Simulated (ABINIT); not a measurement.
## Quasiparticle gap of PbBrCl (P4/nmm) in ABINIT

Aim: the G0W0 gap of PbBrCl (P4/nmm) on LDA, step by step.

Program: ABINIT 10.8.3. Level of theory: LDA and many-body steps on it, plane waves. Results are calculated unless marked as measured.

### 1. Starting point

Symmetry: P4/nmm, No. 129, tetragonal system. Conventional cell: a = 4.703 Å, b = 4.703 Å, c = 7.902 Å, α = 90.00°, β = 90.00°, γ = 90.00°. Pb has 4 Cl at 2.99 Å and 5 Br at 3.18 to 3.48 Å nearest. Nearest to Br lie 5 Pb at 3.18 to 3.48 Å. Nearest to Cl lie 4 Pb at 2.99 Å. Farther neighbours and most contacts between anions are not listed.

The cell and positions are those that the Materials Project relaxed with its own functionals (PBE, PBE+U or r2SCAN), kept fixed. Spin-orbit coupling is left out unless a step names it.

### 2. Ground state

This step: ABINIT 10.8.3; DFT, LDA, plane waves, norm-conserving pseudopotentials.

The ground-state density comes first.

Contents of run.abi:

```
acell 3*1.0 Angstrom
rprim 
  4.703055000000 0.000000000000 0.000000000000
  0.000000000000 4.703055000000 0.000000000000
  0.000000000000 0.000000000000 7.902407000000
ntypat 3
znucl 82 35 17
natom 6
typat 1 1 2 2 3 3
xred 
  0.500000000000 0.000000000000 0.766938000000
  0.000000000000 0.500000000000 0.233062000000
  0.000000000000 0.500000000000 0.635174000000
  0.500000000000 0.000000000000 0.364826000000
  0.000000000000 0.000000000000 0.000000000000
  0.500000000000 0.500000000000 0.000000000000
pp_dirpath "pseudos"
pseudos "Pb.upf, Br.upf, Cl.upf"
ecut 34
ngkpt 4 4 4
nshiftk 1
shiftk 0 0 0
kptopt 1
chksymbreak 0
nband 53
occopt 1
tolvrs 1e-10
nstep 60
prtwf 0
optforces 0
optstress 0
indata_prefix "in"
outdata_prefix "out"
tmpdata_prefix "tmp"
```

The run is started by

```console
> OMP_NUM_THREADS=1 mpirun -n 4 abinit run.abi > log
```

Numbers of over 12 decimals in the logs are rounded to 6 here.

Log:

```text
.Version 10.8.3 of ABINIT. v10.8.2 released Aug 2026.

 Symmetries : space group P4/n m m (#129); Bravais tP (primitive tetrag.)
================================================================================
 Values of the parameters that define the memory need of the present run
     intxc =       0    ionmov =       0      iscf =       7    lmnmax =       6
     lnmax =       6     mgfft =      80  mpssoang =       3    mqgrid =    3920
     natom =       6  nloc_mem =       1    nspden =       1   nspinor =       1
    nsppol =       1      nsym =      16    n1xccc =    2501    ntypat =       3
    occopt =       1   xclevel =       1
-    mband =          53        mffmem =           1         mkmem =           5
       mpw =       11204          nfft =      184320          nkpt =          18
================================================================================
  Rough estimation (10% accuracy) of disk space for files :
================================================================================

--------------------------------------------------------------------------------
------------- Echo of variables that govern the present computation ------------
--------------------------------------------------------------------------------
 -outvars: echo values of preprocessed input variables --------
            acell      1.8897261259E+00  1.8897261259E+00  1.8897261259E+00 Bohr

      chksymbreak           0
             ecut      3.40000000E+01 Hartree
-          fftalg         312

              ixc       -1012
              kpt      0.00000000E+00  0.00000000E+00  0.00000000E+00
                       2.50000000E-01  0.00000000E+00  0.00000000E+00
                       5.00000000E-01  0.00000000E+00  0.00000000E+00
                       2.50000000E-01  2.50000000E-01  0.00000000E+00
                       5.00000000E-01  2.50000000E-01  0.00000000E+00
                       5.00000000E-01  5.00000000E-01  0.00000000E+00
                       0.00000000E+00  0.00000000E+00  2.50000000E-01
                       2.50000000E-01  0.00000000E+00  2.50000000E-01
                       5.00000000E-01  0.00000000E+00  2.50000000E-01
   [... 7 further rows ...]
                       5.00000000E-01  2.50000000E-01  5.00000000E-01
                       5.00000000E-01  5.00000000E-01  5.00000000E-01
         kptrlatt        4    0    0      0    4    0      0    0    4
          kptrlen      3.55499436E+01
P           mkmem           5
            natom           6
            nband          53
            ngfft          48      48      80
             nkpt          18
            nstep          60
             nsym          16
           ntypat           3
              occ      2.000000  2.000000  2.000000  2.000000  2.000000  2.000000
                       2.000000  2.000000  2.000000  2.000000  2.000000  2.000000
                       2.000000  2.000000  2.000000  2.000000  2.000000  2.000000
                       2.000000  2.000000  2.000000  2.000000  2.000000  2.000000
                       2.000000  2.000000  2.000000  2.000000  2.000000  2.000000
                       2.000000  2.000000  2.000000  2.000000  2.000000  2.000000
                       2.000000  2.000000  2.000000  2.000000  2.000000  2.000000
                       2.000000  2.000000  2.000000  2.000000  0.000000  0.000000
                       0.000000  0.000000  0.000000  0.000000  0.000000
        optforces           0
        optstress           0
            prtwf           0
            rprim      4.7030550000E+00  0.0000000000E+00  0.0000000000E+00
[...]
spgroup         129

           tolvrs      1.00000000E-10

             xred      5.0000000000E-01  0.0000000000E+00  7.6693800000E-01
[...]
znucl       82.00000   35.00000   17.00000

================================================================================

 chkinp: Checking input parameters for consistency.

================================================================================
== DATASET  1 ==================================================================
-   mpi_nproc: 4, omp_nthreads: 1 (-1 if OMP is not activated)

--- !DatasetInfo
iteration_state: {dtset: 1, }
dimensions: {natom: 6, nkpt: 18, mband: 53, nsppol: 1, nspinor: 1, nspden: 1, mpw: 11204, }
cutoff_energies: {ecut:  34.0, pawecutdg:  -1.0, }
electrons: {nelect:   9.20000000E+01, charge:   0.00000000E+00, occopt:   1.00000000E+00, tsmear:   1.00000000E-02, }

 Real(R)+Recip(G) space primitive vectors, cartesian coordinates (Bohr,Bohr^-1):
 R(1)=  8.8874859  0.0000000  0.0000000  G(1)=  0.1125178  0.0000000  0.0000000
 R(2)=  0.0000000  8.8874859  0.0000000  G(2)=  0.0000000  0.1125178  0.0000000
 R(3)=  0.0000000  0.0000000 14.9333850  G(3)=  0.0000000  0.0000000  0.0669641
 Unit cell volume ucvol=  1.1795493E+03 bohr^3
 Angles (23,13,12)=  9.00000000E+01  9.00000000E+01  9.00000000E+01 degrees

 getcut: wavevector=  0.0000  0.0000  0.0000  ngfft=  48  48  80
         ecut(hartree)=     34.000   => boxcut(ratio)=   2.04093

--- Pseudopotential description ------------------------------------------------
- Pb Generated using ONCVPSP code by D. R. Hamann
- 82.00000  22.00000  180309                  znucl, zion, pspdat
12 -1012 2 -1 1638                            pspcod,pspxc,lmax,lloc,mmax
[...]
12 -1012 2 -1 1084                            pspcod,pspxc,lmax,lloc,mmax
     nproj     2     2     2
  pspatm : epsatm=   31.36108882
         --- l  ekb(1:nproj) -->
[...]
pspatm: atomic psp has been read  and splines computed

- Cl Generated using ONCVPSP code by D. R. Hamann
- 17.00000   7.00000  180309                  znucl, zion, pspdat
12 -1012 2 -1 1016                            pspcod,pspxc,lmax,lloc,mmax
     nproj     2     2     2
  pspatm : epsatm=    8.88507506
         --- l  ekb(1:nproj) -->
[...]
pspatm: atomic psp has been read  and splines computed

   1.24302950E+04                                ecore*ucvol(ha*bohr**3)
--------------------------------------------------------------------------------

_setup2: Arith. and geom. avg. npw (full set) are   11174.703   11174.685

================================================================================

--- !BeginCycle
iteration_state: {dtset: 1, }
solver: {iscf: 7, nstep: 60, nline: 4, wfoptalg: 0, }
tolerances: {tolvrs: 1.00E-10, }

     iter   Etot(hartree)      deltaE(h)  residm     vres2
 ETOT  1  -731.04088829823    -7.310E+02 1.042E+00 4.514E+02
 ETOT  2  -732.31564010262    -1.275E+00 2.577E-02 3.410E+01
 ETOT  3  -732.32326349709    -7.623E-03 1.286E-03 7.309E+00
 ETOT  4  -732.32383449765    -5.710E-04 8.904E-04 2.127E-01
 ETOT  5  -732.32384631270    -1.182E-05 2.916E-04 1.344E-01
 ETOT  6  -732.32385177706    -5.464E-06 3.970E-04 7.233E-03
 ETOT  7  -732.32385197078    -1.937E-07 1.281E-04 1.563E-03
 ETOT  8  -732.32385201361    -4.283E-08 1.727E-04 1.347E-04
 ETOT  9  -732.32385201945    -5.843E-09 5.093E-05 7.738E-06
 ETOT 10  -732.32385202038    -9.318E-10 6.883E-05 2.536E-07
 ETOT 11  -732.32385202040    -1.728E-11 1.933E-05 2.470E-09
 ETOT 12  -732.32385202043    -2.797E-11 2.646E-05 5.149E-10
 ETOT 13  -732.32385202040     3.365E-11 7.237E-06 3.130E-11

 At SCF step   13       vres2   =  3.13E-11 < tolvrs=  1.00E-10 =>converged.

--- !ResultsGS
iteration_state: {dtset: 1, }
comment   : Summary of ground state results
lattice_vectors:
- [  8.8874859,   0.0000000,   0.0000000, ]
- [  0.0000000,   8.8874859,   0.0000000, ]
- [  0.0000000,   0.0000000,  14.9333850, ]
lattice_lengths: [   8.88749,    8.88749,   14.93338, ]
lattice_angles: [ 90.000,  90.000,  90.000, ] # degrees, (23, 13, 12)
lattice_volume:   1.1795493E+03
convergence: {deltae:  3.365E-11, res2:  3.130E-11, residm:  7.237E-06, diffor:  0.000E+00, }
etotal    :  -7.32323852E+02
entropy   :   0.00000000E+00
fermie    :   9.48618493E-02
cartesian_stress_tensor: null
pressure_GPa: null
xred      :
- [  5.0000E-01,   0.0000E+00,   7.6694E-01, Pb]
- [  0.0000E+00,   5.0000E-01,   2.3306E-01, Pb]
- [  0.0000E+00,   5.0000E-01,   6.3517E-01, Br]
- [  5.0000E-01,   0.0000E+00,   3.6483E-01, Br]
- [  0.0000E+00,   0.0000E+00,   0.0000E+00, Cl]
- [  5.0000E-01,   5.0000E-01,   0.0000E+00, Cl]
cartesian_forces: null
force_length_stats: {min: null, max: null, mean: null, }

 Integrated electronic density in atomic spheres:
 ------------------------------------------------
 Atom  Sphere_radius  Integrated_density
[...]
================================================================================

 ----iterations are completed or convergence reached----

 Mean square residual over all n,k,spin=   95.533E-10; max=  72.375E-07
 reduced coordinates (array xred) for    6 atoms
[...]
0.000000000000      0.500000000000      0.233062000000
       0.000000000000      0.500000000000      0.635174000000
       0.500000000000      0.000000000000      0.364826000000
       0.000000000000      0.000000000000      0.000000000000
       0.500000000000      0.500000000000      0.000000000000
 rms dE/dt=  0.0000E+00; max dE/dt=  0.0000E+00; dE/dt below (all hartree)
    1       0.000000000000      0.000000000000      0.000000000000
    2       0.000000000000      0.000000000000      0.000000000000
    3       0.000000000000      0.000000000000      0.000000000000
    4       0.000000000000      0.000000000000      0.000000000000
    5       0.000000000000      0.000000000000      0.000000000000
    6       0.000000000000      0.000000000000      0.000000000000

 cartesian coordinates (angstrom) at end:
    1      2.351527     0.000000     6.060656
    2      0.000000     2.351527     1.841751
    3      0.000000     2.351527     5.019403
    4      2.351527     0.000000     2.883004
    5      0.000000     0.000000     0.000000
    6      2.351527     2.351527     0.000000
 length scales=  1.889726125908  1.889726125908  1.889726125908 bohr
              =  1.000000000000  1.000000000000  1.000000000000 angstroms
 prteigrs : about to open file out_EIG
 Fermi (or HOMO) energy (hartree) =   0.09486   Average Vxc (hartree)=  -0.36084
 Eigenvalues (hartree) for nkpt=  18  k points:
 kpt#   1, nband= 53, wtk=  0.01563, kpt=  0.0000  0.0000  0.0000 (reduced coord)
  -5.00351   -5.00349   -2.85548   -2.85548   -2.85548   -2.85548   -2.85450   -2.85450
  -2.07337   -2.07336   -2.07336   -2.07335   -2.07303   -2.07303   -2.07303   -2.07303
  -2.07293   -2.07292   -0.48157   -0.47978   -0.47878   -0.47869   -0.47856   -0.47856
  -0.47854   -0.47814   -0.47814   -0.47804   -0.42316   -0.38025   -0.37872   -0.36880
  -0.17105   -0.11977   -0.01848   -0.01848    0.03988    0.04226    0.04552    0.05556
   0.05556    0.06782    0.06782    0.07526    0.07526    0.07583    0.23558    0.23901
   0.23901    0.24392    0.29346    0.29346    0.32653
 prteigrs : prtvol=0 or 1, do not print more k-points.

--- !EnergyTerms
iteration_state     : {dtset: 1, }
comment             : Components of total free energy in Hartree
kinetic             :  2.87070944374541E+02
hartree             :  2.17312052339778E+02
xc                  : -1.29641757861502E+02
Ewald energy        : -3.78547573397681E+02
psp_core            :  1.05381730075737E+01
local_psp           : -6.62065793569325E+02
non_local_psp       : -7.69898969137795E+01
total_energy        : -7.32323852020395E+02
total_energy_eV     : -1.99275471944716E+04
band_energy         : -1.07936253257440E+02

== END DATASET(S) ==============================================================
================================================================================

 -outvars: echo values of variables after computation  --------
           etotal     -7.3232385202E+02
            nband          53
             nkpt          18
          spgroup         129
 [... the other variables as echoed above ...]

 Calculation completed.
```

The job ended after 2.6 min (4 MPI ranks of Arm Neoverse V1, shared host; peak memory 0.56 GiB).

This step gave:

| Item | Value |
| --- | --- |
| total energy | -19927.5472 eV |
| gap | 2.947 eV |
| k of the valence top | 0, 0, 0.5 |
| k of the conduction bottom | 0.25, 0.25, 0.5 |
| least direct gap | 3.085 eV |

The gap is indirect, with the least direct gap 0.14 eV higher.

[end of part 1 of 3]

[Paths, hosts, dates, memory and timing lines, banners, echoed tables and standing remarks are left out of the program output.]

[Logs are printed without paths, hosts, clocks, repeated set-up lines and the standing remarks that a program may print on its own settings, such as how far it seeks lower states.]

[Runs of the session that timed out or met a known fault of the program may be left out.]

[Hosts, paths, dates, database ids (printed as entryN), source tags and the programs' standing remarks are cut or masked in the printed files.]

[G0W0 gaps are taken among the corrected bands and points alone; a level outside them can change the order at an edge.]

[Where the unnamed code stands beside ABINIT at settings called matched, ABINIT's density can come from a denser mesh and the files from another edition; pairs whose starting gaps differed by over 0.03 eV were left out, so agreement reads better than it is.]
